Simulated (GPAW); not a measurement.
CsGeCl3 (R3m), treated twice.

Symmetry: R3m, No. 160, trigonal system. The conventional cell has a = 7.694 Å, b = 7.694 Å, c = 9.535 Å, α = 90.00°, β = 90.00°, γ = 120.00°. Cs has 12 Cl at 3.86 to 3.90 Å nearest. Nearest to Ge lie 3 Cl at 2.37 Å. Cl has 2 Ge at 2.37 to 3.10 Å and 4 Cs at 3.86 to 3.90 Å nearest. Farther neighbours and most contacts between anions are not listed.

```xyz
5
Lattice="3.8468 2.2210 3.1783 -3.8468 2.2210 3.1783 0.0000 -4.4419 3.1783" Properties=species:S:1:pos:R:3 pbc="T T T"
Cs    0.0000    0.0000    9.5197
Ge    0.0000    0.0000    4.9156
Cl    0.0000   -2.0074    6.1725
Cl   -1.7385    1.0037    6.1725
Cl    1.7385    1.0037    6.1725
```

The cell and positions are those that the Materials Project relaxed with its own functionals (PBE, PBE+U or r2SCAN), kept fixed. Spin-orbit coupling is left out unless a run names it.

The first (GPAW, one-shot HSE06 on LDA, PAW, 4×4×4 mesh, static) moved the gap on the mesh from 1.95 eV to 2.84 eV.

Question: What gap does the second give (GPAW, one-shot PBE0 on LDA, PAW, 4×4×4 mesh, static)?

3.50 eV, that is +0.66 eV from the first. A hybrid holds a fixed share of exchange, and no screening is computed.

Wall times in the study that this comes from, which may hold more runs than are used here (GPAW, CsGeCl3, 5 atoms, k-mesh 4×4×4, cutoff 450 eV), all on 8 MPI ranks of Arm Neoverse V1, shared host:

| run | level | wall time |
| --- | --- | --- |
| SCF | LDA | 8.1 s |
| hybrid levels | HSE06 on LDA | 4.6 s |
| hybrid levels | PBE0 on LDA | 4.3 s |

Each time is that of one step. Some steps read the files of earlier runs, which need not all be listed here.

[Paths, hosts, dates, memory and timing lines, banners, echoed tables and standing remarks are left out of the program output.]

[Logs are printed without paths, hosts, clocks, repeated set-up lines and the standing remarks that a program may print on its own settings, such as how far it seeks lower states.]

[Runs of the session that timed out or met a known fault of the program may be left out.]

[Hosts, paths, dates, database ids (printed as entryN), source tags and the programs' standing remarks are cut or masked in the printed files.]
